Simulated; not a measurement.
## Na3BrO (Pm-3m): V_O, q = +2

Aim: the structure, spin and electronic states of V_O in Na3BrO (Pm-3m) with charge +2. The model is a cell of 60 host atoms with 1 O taken out.

Calculated with an electronic-structure code; plane-wave PAW DFT, PBEsol; relaxation and single points of a defect supercell at fixed charge in a uniform background.

## Step 1: Starting point

The cell holds 59 atoms: 36 Na, 12 Br and 11 O. Its edges and angles: a = 10.156 Å, b = 12.847 Å, c = 9.084 Å, α = 90.0°, β = 90.0°, γ = 108.4°. It derives from Na3BrO (space group Pm-3m). Nearest the centre at fractional (0.667, 0.417, 0.750): Na18 at 2.27 Å, Na9 at 2.27 Å, Na50 at 2.27 Å, Na24 at 2.27 Å, Na20 at 2.27 Å, Na46 at 2.27 Å, Br39 at 3.93 Å, Br54 at 3.93 Å. The cell carries charge +2.

Screening for the image-charge correction: ε∞ = 3.26, ε0 = 9.40, from a response run on this crystal (DFPT, PBEsol) at that run's own cell.

The cell's shortest repeat is 9.1 Å.

## Step 2: Relaxing the atoms, PBEsol

Random displacements of about 0.05 Å break the site symmetry at the start, so that the relaxation can reach a distorted minimum if there is one. Forces are taken at one point at (¼, ¼, ¼). The cell holds 2 electrons fewer than the neutral one, with a uniform background that keeps it neutral on the whole.

Contents of qp2.relax/input.yaml:

```yaml
crystal:
  lattice:
    - [9.08406599, 4.54203299, 0.0]
    - [-9.08406599, 9.08406599, 0.0]
    - [0.0, 0.0, 9.08406599]
  atoms:
    - { symbol: Na, position: [0.16666667, 0.16666667, 0.25] }
    - { symbol: Na, position: [0.5, 0.0, 0.25] }
    - { symbol: Na, position: [0.83333333, 0.33333333, 0.25] }
    - { symbol: Na, position: [0.16666667, 0.41666667, 0.25] }
    - { symbol: Na, position: [0.5, 0.25, 0.25] }
    - { symbol: Na, position: [0.83333333, 0.08333333, 0.25] }
    - { symbol: Na, position: [0.0, 0.25, 0.0] }
    - { symbol: Na, position: [0.33333333, 0.08333333, 0.0] }
    - { symbol: Na, position: [0.66666667, 0.41666667, 0.0] }
    - { symbol: Br, position: [0.0, 0.0, 0.0] }
    - { symbol: Br, position: [0.33333333, 0.33333333, 0.0] }
    - { symbol: Br, position: [0.66666667, 0.16666667, 0.0] }
    - { symbol: O, position: [0.0, 0.25, 0.25] }
    - { symbol: O, position: [0.33333333, 0.08333333, 0.25] }
    - { symbol: O, position: [0.66666667, 0.41666667, 0.25] }
    - { symbol: Na, position: [0.16666667, 0.16666667, 0.75] }
    - { symbol: Na, position: [0.5, 0.0, 0.75] }
    - { symbol: Na, position: [0.83333333, 0.33333333, 0.75] }
    - { symbol: Na, position: [0.16666667, 0.41666667, 0.75] }
    - { symbol: Na, position: [0.5, 0.25, 0.75] }
    - { symbol: Na, position: [0.83333333, 0.08333333, 0.75] }
    - { symbol: Na, position: [0.0, 0.25, 0.5] }
    - { symbol: Na, position: [0.33333333, 0.08333333, 0.5] }
    - { symbol: Na, position: [0.66666667, 0.41666667, 0.5] }
    - { symbol: Br, position: [0.0, 0.0, 0.5] }
    - { symbol: Br, position: [0.33333333, 0.33333333, 0.5] }
    - { symbol: Br, position: [0.66666667, 0.16666667, 0.5] }
    - { symbol: O, position: [0.0, 0.25, 0.75] }
    - { symbol: O, position: [0.33333333, 0.08333333, 0.75] }
    - { symbol: Na, position: [0.16666667, 0.66666667, 0.25] }
    - { symbol: Na, position: [0.5, 0.5, 0.25] }
    - { symbol: Na, position: [0.83333333, 0.83333333, 0.25] }
    - { symbol: Na, position: [0.16666667, 0.91666667, 0.25] }
    - { symbol: Na, position: [0.5, 0.75, 0.25] }
    - { symbol: Na, position: [0.83333333, 0.58333333, 0.25] }
    - { symbol: Na, position: [0.0, 0.75, 0.0] }
    - { symbol: Na, position: [0.33333333, 0.58333333, 0.0] }
    - { symbol: Na, position: [0.66666667, 0.91666667, 0.0] }
    - { symbol: Br, position: [0.0, 0.5, 0.0] }
    - { symbol: Br, position: [0.33333333, 0.83333333, 0.0] }
    - { symbol: Br, position: [0.66666667, 0.66666667, 0.0] }
    - { symbol: O, position: [0.0, 0.75, 0.25] }
    - { symbol: O, position: [0.33333333, 0.58333333, 0.25] }
    - { symbol: O, position: [0.66666667, 0.91666667, 0.25] }
    - { symbol: Na, position: [0.16666667, 0.66666667, 0.75] }
    - { symbol: Na, position: [0.5, 0.5, 0.75] }
    - { symbol: Na, position: [0.83333333, 0.83333333, 0.75] }
    - { symbol: Na, position: [0.16666667, 0.91666667, 0.75] }
    - { symbol: Na, position: [0.5, 0.75, 0.75] }
    - { symbol: Na, position: [0.83333333, 0.58333333, 0.75] }
    - { symbol: Na, position: [0.0, 0.75, 0.5] }
    - { symbol: Na, position: [0.33333333, 0.58333333, 0.5] }
    - { symbol: Na, position: [0.66666667, 0.91666667, 0.5] }
    - { symbol: Br, position: [0.0, 0.5, 0.5] }
    - { symbol: Br, position: [0.33333333, 0.83333333, 0.5] }
    - { symbol: Br, position: [0.66666667, 0.66666667, 0.5] }
    - { symbol: O, position: [0.0, 0.75, 0.75] }
    - { symbol: O, position: [0.33333333, 0.58333333, 0.75] }
    - { symbol: O, position: [0.66666667, 0.91666667, 0.75] }
  host:
    repeats: [1, 2, 2]
    atoms:
      - { symbol: Na, position: [0.16666667, 0.33333333, 0.5] }
      - { symbol: Na, position: [0.5, 0.0, 0.5] }
      # ... 13 more atoms of the perfect host
total_charge: 2
basis:
  ecutwfc: 420
  xc_grid: 2
hamiltonian:
  xc: pbesol
kpoints:
  mp_grid: { grid: [1, 1, 1], shift: [0.25, 0.25, 0.25] }
scf:
  occupations: { method: fixed }
  max_iter: 60
output:
  forces: true
  charged_corrections:
    epsilon: 3.26
    static_epsilon: 9.4
    defect_position: [0.666667, 0.416667, 0.75]
relax:
  f_tol: 0.02
  max_steps: 80
  random_displacement: { amplitude: 0.05, seed: 5755 }
checkpoint:
  write: "../qp2.relax.run"
  compress: false
  write_wavefunctions: true
  write_every: 100000
```

Run with:

```console
dft run input.yaml --threads 4 --pin off --max-ram 14131MiB --backend cpu --events-out ev --progress --plain --runs-dir out
```

Numbers of over 12 decimals in the logs are rounded to 6 here.

Log:

```text
[... repeated set-up lines and file paths are left out, and long positions are rounded to six places ...]
Engine: dft, aarch64-unknown-linux-gnu
Pseudopotentials: kind: paw
Pseudopotential: Na, paw, valence charge 9, recommended cutoff 420 eV (normal), Na.paw
Pseudopotential: Br, paw, valence charge 7, recommended cutoff 420 eV (normal), Br.paw
Pseudopotential: O, paw, valence charge 6, recommended cutoff 420 eV (normal), O.paw
Functional definition: PBEsol
  exchange = pbesol_x
  correlation = pbesol_c
Crystal: 59 atoms, lattice volume = 1124.429 Å³
Basis set: ecut = 420 eV, 22007 PW (Γ), exchange–correlation on 144×180×128 points (8 copies of the dense FFT grid, shifted against one another)
Bands: 295, of which v1, the nominal top of the filled ones, is band 236 counted from 1 (235 counted from 0)
Symmetry: 1 space group operations
k-points: 1
Non-local potential: Na, projectors of the file, l = 0: 3, l = 1: 2, l = 2: 1
Non-local potential: Br, projectors of the file, l = 0: 2, l = 1: 2, l = 2: 2
Non-local potential: O, projectors of the file, l = 0: 2, l = 1: 2, l = 2: 1
PAW form: soft (Blöchl's): semilocal exchange-correlation on the pseudo side does not see the compensation charge
PAW frozen core: Na, regenerated for the run's functional, and the local potential with it (the file was generated under x = pbe(κ = 0.804, μ = 0.219515), c = pbe(β = 0.066725))
PAW frozen core: Br, regenerated for the run's functional, and the local potential with it (the file was generated under x = pbe(κ = 0.804, μ = 0.219515), c = pbe(β = 0.066725))
PAW frozen core: O, regenerated for the run's functional, and the local potential with it (the file was generated under x = pbe(κ = 0.804, μ = 0.219515), c = pbe(β = 0.066725))
PAW one-centre angular grid: Na, 110 points (default); XC on 64 Gauss nodes
PAW one-centre angular grid: Br, 110 points (default); XC on 64 Gauss nodes
PAW one-centre angular grid: O, 110 points (default); XC on 64 Gauss nodes
Initial density: superposition of atomic densities (neutral atoms scaled as one to the charged cell's electrons: chi_scale 0, normalization atom), corrected by the library's trained network
Initial wavefunctions: pseudopotential atomic-orbital guess
Functional: x = pbesol(κ = 0.804, μ = 0.123457), c = pbesol(β = 0.046)
SCF iter   1: F=—  HF=-92198.862277 eV  |F-HF|=—  |Δ(HF+E_count)|=         —  Δρ=1.01e-2  dr2=6.09e0  ethr=1.77e-3  ⟨swp⟩=5.0  Hψ=853  notcnv=0  defer=57
preconditioner: auto → Resta (q_TF=auto, 2.361 Å⁻¹)  ε∞=2.9  [insulator: Δε(μ)=1.715 eV  Ē_g=10.936 eV  n_scr=252 (ndim 8)  ℏωp=15.0 eV  f_vac=0.009  ε∞_Penn≈2.9]
SCF iter   2: F=—  HF=-92197.209656 eV  |F-HF|=—  |Δ(HF+E_count)|=    1.65e0  Δρ=6.00e-3  dr2=1.59e0  ethr=1.29e-3  ⟨swp⟩=3.0  Hψ=321  notcnv=0  defer=57
SCF iter   3: F=—  HF=-92197.158500 eV  |F-HF|=—  |Δ(HF+E_count)|=   5.12e-2  Δρ=2.65e-2  dr2=1.81e1  ethr=3.36e-4  ⟨swp⟩=5.0  Hψ=446  notcnv=0  defer=57  recentre
SCF iter   4: F=—  HF=-92196.987251 eV  |F-HF|=—  |Δ(HF+E_count)|=   1.71e-1  Δρ=8.24e-3  dr2=1.10e0  ethr=3.36e-4  ⟨swp⟩=3.0  Hψ=410  notcnv=0  defer=57
SCF iter   5: F=—  HF=-92196.832319 eV  |F-HF|=—  |Δ(HF+E_count)|=   1.55e-1  Δρ=4.05e-3  dr2=3.22e-1  ethr=2.33e-4  ⟨swp⟩=2.0  Hψ=325  notcnv=0  defer=57
SCF iter   6: F=—  HF=-92196.818677 eV  |F-HF|=—  |Δ(HF+E_count)|=   1.36e-2  Δρ=3.22e-3  dr2=3.55e-1  ethr=6.82e-5  ⟨swp⟩=2.0  Hψ=317  notcnv=0  defer=57
SCF iter   7: F=—  HF=-92196.788699 eV  |F-HF|=—  |Δ(HF+E_count)|=   3.00e-2  Δρ=2.54e-3  dr2=1.31e-1  ethr=6.82e-5  ⟨swp⟩=3.0  Hψ=261  notcnv=0  defer=57
SCF iter   8: F=—  HF=-92196.772524 eV  |F-HF|=—  |Δ(HF+E_count)|=   1.62e-2  Δρ=1.80e-3  dr2=5.69e-2  ethr=2.77e-5  ⟨swp⟩=3.0  Hψ=271  notcnv=0  defer=57
SCF iter   9: F=—  HF=-92196.767261 eV  |F-HF|=—  |Δ(HF+E_count)|=   5.26e-3  Δρ=1.25e-3  dr2=3.80e-2  ethr=1.21e-5  ⟨swp⟩=3.0  Hψ=274  notcnv=0  defer=57
SCF iter  10: F=—  HF=-92196.763539 eV  |F-HF|=—  |Δ(HF+E_count)|=   3.72e-3  Δρ=7.46e-4  dr2=8.24e-3  ethr=8.05e-6  ⟨swp⟩=2.0  Hψ=249  notcnv=0  defer=57
SCF iter  11: F=—  HF=-92196.761729 eV  |F-HF|=—  |Δ(HF+E_count)|=   1.81e-3  Δρ=6.15e-4  dr2=8.15e-3  ethr=1.75e-6  ⟨swp⟩=2.0  Hψ=369  notcnv=0  defer=57
SCF iter  12: F=—  HF=-92196.761617 eV  |F-HF|=—  |Δ(HF+E_count)|=   1.12e-4  Δρ=5.14e-4  dr2=4.80e-3  ethr=1.73e-6  ⟨swp⟩=2.0  Hψ=387  notcnv=0  defer=57
SCF iter  13: F=—  HF=-92196.761410 eV  |F-HF|=—  |Δ(HF+E_count)|=   2.07e-4  Δρ=3.70e-4  dr2=2.95e-3  ethr=1.02e-6  ⟨swp⟩=1.0  Hψ=240  notcnv=0  defer=57
SCF iter  14: F=—  HF=-92196.761204 eV  |F-HF|=—  |Δ(HF+E_count)|=   2.06e-4  Δρ=1.65e-4  dr2=6.47e-4  ethr=6.25e-7  ⟨swp⟩=2.0  Hψ=249  notcnv=0  defer=57
SCF iter  15: F=—  HF=-92196.761161 eV  |F-HF|=—  |Δ(HF+E_count)|=   4.27e-5  Δρ=7.43e-5  dr2=8.60e-5  ethr=1.37e-7  ⟨swp⟩=2.0  Hψ=249  notcnv=0  defer=57
SCF iter  16: F=—  HF=-92196.761155 eV  |F-HF|=—  |Δ(HF+E_count)|=   5.80e-6  Δρ=4.35e-5  dr2=4.16e-5  ethr=1.82e-8  ⟨swp⟩=2.0  Hψ=311  notcnv=0  defer=57
SCF iter  17: F=-92196.761149 eV  HF=-92196.761153 eV  |F-HF|=4.08e-6  |Δ(HF+E_count)|=   2.00e-6  Δρ=1.65e-5  dr2=4.82e-6  ethr=2.12e-9  ⟨swp⟩=2.0  Hψ=673  notcnv=0
SCF 1 converged in 17 iterations: F = -92196.761149 eV  dr2 = 4.82e-6
  greatest PAW one-centre occupation: 0.999 electrons in one spin orbital (limit 2), on the Na atom at site 34 (counted from 0), in its partial waves of l = 0
relax step   1: F+E_penalty+E_count = -92196.76114909 eV  Δ(F+E_penalty+E_count) = +0.000e0 eV  max|allowed force component| = 1.248e0 eV/Å  Δτ_max = 0.0000 Å  (17 SCF iters, dr2 threshold 1.00e-5 eV, accepted)
[... the SCF cycles and remarks between the steps are left out from here to the last step ...]
relax step   2: F+E_penalty+E_count = -92197.99850089 eV  Δ(F+E_penalty+E_count) = -1.237e0 eV  max|allowed force component| = 4.089e-1 eV/Å  Δτ_max = 0.1948 Å  (9 SCF iters, dr2 threshold 9.74e-5 eV, accepted)
relax step   3: F+E_penalty+E_count = -92198.51607589 eV  Δ(F+E_penalty+E_count) = -5.176e-1 eV  max|allowed force component| = 2.821e-1 eV/Å  Δτ_max = 0.1935 Å  (8 SCF iters, dr2 threshold 1.05e-5 eV, accepted)
relax step   4: F+E_penalty+E_count = -92198.55277621 eV  Δ(F+E_penalty+E_count) = -3.670e-2 eV  max|allowed force component| = 1.284e-1 eV/Å  Δτ_max = 0.0514 Å  (7 SCF iters, dr2 threshold 8.54e-6 eV, accepted)
relax step   5: F+E_penalty+E_count = -92198.55935387 eV  Δ(F+E_penalty+E_count) = -6.578e-3 eV  max|allowed force component| = 1.234e-2 eV/Å  Δτ_max = 0.0217 Å  (7 SCF iters, dr2 threshold 3.42e-6 eV, accepted)
iter 1 solved again at ethr=1.14e-10 eV; its pass at ethr=3.10e-3 eV (dr2=5.39e-7 eV) is discarded
SCF iter   1: F=—  HF=-92198.561662 eV  |F-HF|=—  |Δ(HF+E_count)|=         —  Δρ=8.40e-6  dr2=5.45e-7  ethr=1.14e-10  ⟨swp⟩=2.0  Hψ=901  notcnv=0  defer=55
SCF iter   2: F=—  HF=-92198.559354 eV  |F-HF|=—  |Δ(HF+E_count)|=   2.31e-3  Δρ=7.50e-6  dr2=5.44e-7  ethr=1.14e-10  ⟨swp⟩=3.0  Hψ=659  notcnv=0  defer=55
SCF iter   3: F=-92198.559354 eV  HF=-92198.559354 eV  |F-HF|=2.90e-8  |Δ(HF+E_count)|=   6.51e-8  Δρ=2.72e-6  dr2=6.07e-8  ethr=2.12e-11  ⟨swp⟩=2.0  Hψ=850  notcnv=0
SCF 6 converged in 3 iterations: F = -92198.559354 eV  dr2 = 6.07e-8
relax step   6: F+E_penalty+E_count = -92198.55935402 eV  Δ(F+E_penalty+E_count) = -1.503e-7 eV  max|allowed force component| = 1.223e-2 eV/Å  Δτ_max = 0.0000 Å  (3 SCF iters, accepted)
NSCF: frozen V_eff on 1 k-points
the band table was solved once a step of the walk had ended and its energy, with any forces and stress, was formed, with the checks that follow a solve (1284 applications of the Hamiltonian). They found nothing against the state; [...]
SCF converged after 3 iterations
Free energy (F): -92198.559354 eV
Harris-Foulkes:  -92198.559354 eV  (|F-HF|=2.90e-8)
Internal energy: -92198.559354 eV  (E = F + TS)
E sigma→0 (E₀):  -92198.559354 eV
Fermi energy:    3.534892 eV
--- Per-component energies (eV) ---
  E_band       = -7583.888300
  E_kinetic    = 7879.663563
  E_local      = -54223.177362  (includes V_loc(G=0)·N_el)
  E_nonlocal   = 5554.628742
  E_hartree    = 19603.384579
  E_xc         = -5334.716158
  E_vxc        = -4079.275518  (∫ρ·V_xc dr)
  E_paw        = -37225.504418  (= ΣΔE_a)
  E_vpaw       = -1922.526766  (= ΣTr[D̂ρ^β])
  E_aug_tail   = 0.025396  (compensation charges beyond the density's cutoff)
  E_ewald      = -28456.328083
  E_core_change = 3.464387  (= ΣΔE_core)
  E_smearing   = -0.000000  (= −TS)
  E_closure    = 0.000000  (closes the sum)
  E_deformation_potential = 22.644795  (in the stress; not in F)
  Σ components = -92198.559354   (vs F -92198.559354, Δ=0.00e0)
--- Forces (eV/Å), atoms counted from 1 ---
  atom   1  Na    -0.00255290    -0.00296691     0.00097221
  atom   2  Na    -0.00126720    -0.00707745    -0.00138465
  [... 6 atoms left out ...]
  atom   9  Na    -0.00115801     0.00223008     0.00524326
  [... 8 atoms left out ...]
  atom  18  Na     0.00186162    -0.00276912    -0.00014492
  [... 1 atom left out ...]
  atom  20  Na    -0.00799953    -0.00997305    -0.00102015
  [... 3 atoms left out ...]
  atom  24  Na     0.00027357     0.00475837    -0.00862570
  [... 14 atoms left out ...]
  atom  39  Br    -0.00258393     0.00055762    -0.00249342
  [... 1 atom left out ...]
  atom  41  Br    -0.00132008    -0.00032456     0.00012723
  [... 4 atoms left out ...]
  atom  46  Na    -0.00728062     0.00504151    -0.00081297
  [... 3 atoms left out ...]
  atom  50  Na     0.00285429     0.00438901     0.00403592
  [... 3 atoms left out ...]
  atom  54  Br    -0.00422553    -0.00021918     0.00149570
  [... 1 atom left out ...]
  atom  56  Br     0.00027109    -0.00160581    -0.00278229
  [... 3 atoms left out ...]
  max |Σ_I F_I| component: 5.79e-5 eV/Å
--- Charged-cell corrections in eV (Makov–Payne, q = +2.000 e, ε = 9.400) ---
  F (periodic)     = -92198.559354  (uncorrected; the corrections below are reported, never added to it)
  E_corr1          = +0.818046  (monopole, q²α_M/2εL)
  F Makov-Payne    = -92197.741309  (F + E_corr1; no measured alignment; for a localised charge, not one spread in a band: unchecked)
  no potential alignment in this run, which stands beside a crystal: run the host's input off dft write-host-input, and read the two finished runs by dft place-levels (neither reads a slab, a wire or a sheet, whose cell leaves a vacuum)
--- Band table (eV) ---
  k-point 0: bands = ["-47.1599", "-47.1573", "-47.1519", "-47.1464", [... 287 left out ...] "11.1448", "11.2348", "11.2520", "11.3255"]
--- Relaxed structure (6 steps of the walk, 6 accepted, 0 SCFs on fresh bases) ---
  F+E_penalty+E_count = -92198.55935402 eV   max|allowed force component| = 1.223e-2 eV/Å
  atoms:
    - { symbol: Na, position: [0.165903, 0.160923, 0.249571] }
    - { symbol: Na, position: [0.496705, -0.004230, 0.249916] }
    [... 6 atoms left out ...]
    - { symbol: Na, position: [0.667046, 0.416264, 0.018180] }
    [... 8 atoms left out ...]
    - { symbol: Na, position: [0.854552, 0.321535, 0.749531] }
    [... 1 atom left out ...]
    - { symbol: Na, position: [0.484400, 0.229940, 0.749657] }
    [... 3 atoms left out ...]
    - { symbol: Na, position: [0.666509, 0.415833, 0.480840] }
    [... 14 atoms left out ...]
    - { symbol: Br, position: [-0.027446, 0.492017, -0.021967] }
    [... 1 atom left out ...]
    - { symbol: Br, position: [0.664043, 0.646204, -0.021216] }
    [... 4 atoms left out ...]
    - { symbol: Na, position: [0.479304, 0.510764, 0.749714] }
    [... 3 atoms left out ...]
    - { symbol: Na, position: [0.850111, 0.602155, 0.749071] }
    [... 3 atoms left out ...]
    - { symbol: Br, position: [-0.027536, 0.491766, 0.520799] }
    [... 1 atom left out ...]
    - { symbol: Br, position: [0.663633, 0.646022, 0.520284] }
    [... 3 atoms left out ...]
```

It took 94 s on 4 threads of Arm Neoverse V1, shared host; peak memory 2 GiB; 6 min of CPU time.

The steps of the relaxation:

```csv
step,energy less that of the first step (eV),largest force component (eV/Å)
1,0.0000,1.2483
2,-1.2374,0.4089
3,-1.7549,0.2821
4,-1.7916,0.1284
5,-1.7982,0.0123
6,-1.7982,0.0122
```

The atoms that moved most (Å, from the sites as typed, ahead of the random displacement, the mean shift of all atoms taken out):

```csv
atom,dx,dy,dz,length
Br26,0.186,0.194,0.199,0.334
Br11,0.184,0.196,-0.196,0.333
Br39,-0.182,-0.193,-0.195,0.330
Br54,-0.181,-0.196,0.193,0.329
Br56,0.154,-0.198,0.188,0.314
Br41,0.156,-0.194,-0.189,0.312
Br27,-0.152,0.195,0.188,0.311
Br12,-0.150,0.199,-0.185,0.310
```

The largest force component ends at 0.0122 eV/Å, within the tolerance of 0.02 eV/Å. The energy fell by 1.80 eV, counted from the randomly displaced start.

The atoms nearest to the centre after the run:

```csv
atom,distance (Å)
Na9,2.436
Na24,2.445
Na50,2.518
Na20,2.524
Na46,2.557
Na18,2.571
Br11,3.598
Br26,3.601
Br39,3.602
Br54,3.608
Br41,3.615
Br56,3.619
Br12,3.629
Br27,3.633
```

(Part 1 of 2 ends here.)

[Logs are printed without paths, hosts, clocks, repeated set-up lines and the standing remarks that a program may print on its own settings, such as how far it seeks lower states.]

[Hosts, paths, dates, database ids (printed as entryN), source tags and the programs' standing remarks are cut or masked in the printed files.]

[A defect's name tells the site on which it was built; relaxed atoms can leave that site.]

[For some hosts the program warned that the k-mesh of the response run may be too coarse for force constants and the static dielectric constant; such warnings are not shown here.]
